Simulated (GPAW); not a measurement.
Planning a run of GPAW 26.7.0 on SnSe2 (P-3m1). The input:

```python
import json
import numpy as np
from gpaw.mpi import world
from gpaw.response.g0w0 import G0W0

gw = G0W0('full.gpw',
    filename='gw',
    kpts=[0],
    bands=(11, 15),
    ecut=120,
    nbands=230,
    integrate_gamma='WS',
    ppa=True)
gw.calculate()
res = {mode: {k: v for k, v in r.items() if k != 'sigma_eskwn'}
       for mode, r in gw.all_results.items()}

if world.rank == 0:
    with open('result.json', 'w') as f:
        json.dump(res, f, default=lambda x: x.tolist())
```

```sh
mpirun -n 4 gpaw python run.py
```

The stored states that it reads are on a 3×3×2 mesh. The structure is trigonal, space group P-3m1 (No. 164). Conventional cell: a = 3.811 Å, b = 3.811 Å, c = 6.136 Å, α = 90.00°, β = 90.00°, γ = 120.00°. Sn has 6 Se at 2.68 Å nearest. Nearest to Se lie 3 Sn at 2.68 Å. Farther neighbours and most contacts between anions are not listed.

Q: How long will it take on 4 MPI ranks of Intel Xeon 6975P-C (Granite Rapids), shared host, and how much memory?

It took 16 s; on shared hardware allow 8.2 s to 33 s. Peak host memory was 1.3 GiB.

The screening grows as filled bands × empty bands × pairs of k points, times the square of the screening basis for the matrix.

[Paths, hosts, dates, memory and timing lines, banners, echoed tables and standing remarks are left out of the program output.]

[Logs are printed without paths, hosts, clocks, repeated set-up lines and the standing remarks that a program may print on its own settings, such as how far it seeks lower states.]

[Runs of the session that timed out or met a known fault of the program may be left out.]

[Hosts, paths, dates, database ids (printed as entryN), source tags and the programs' standing remarks are cut or masked in the printed files.]
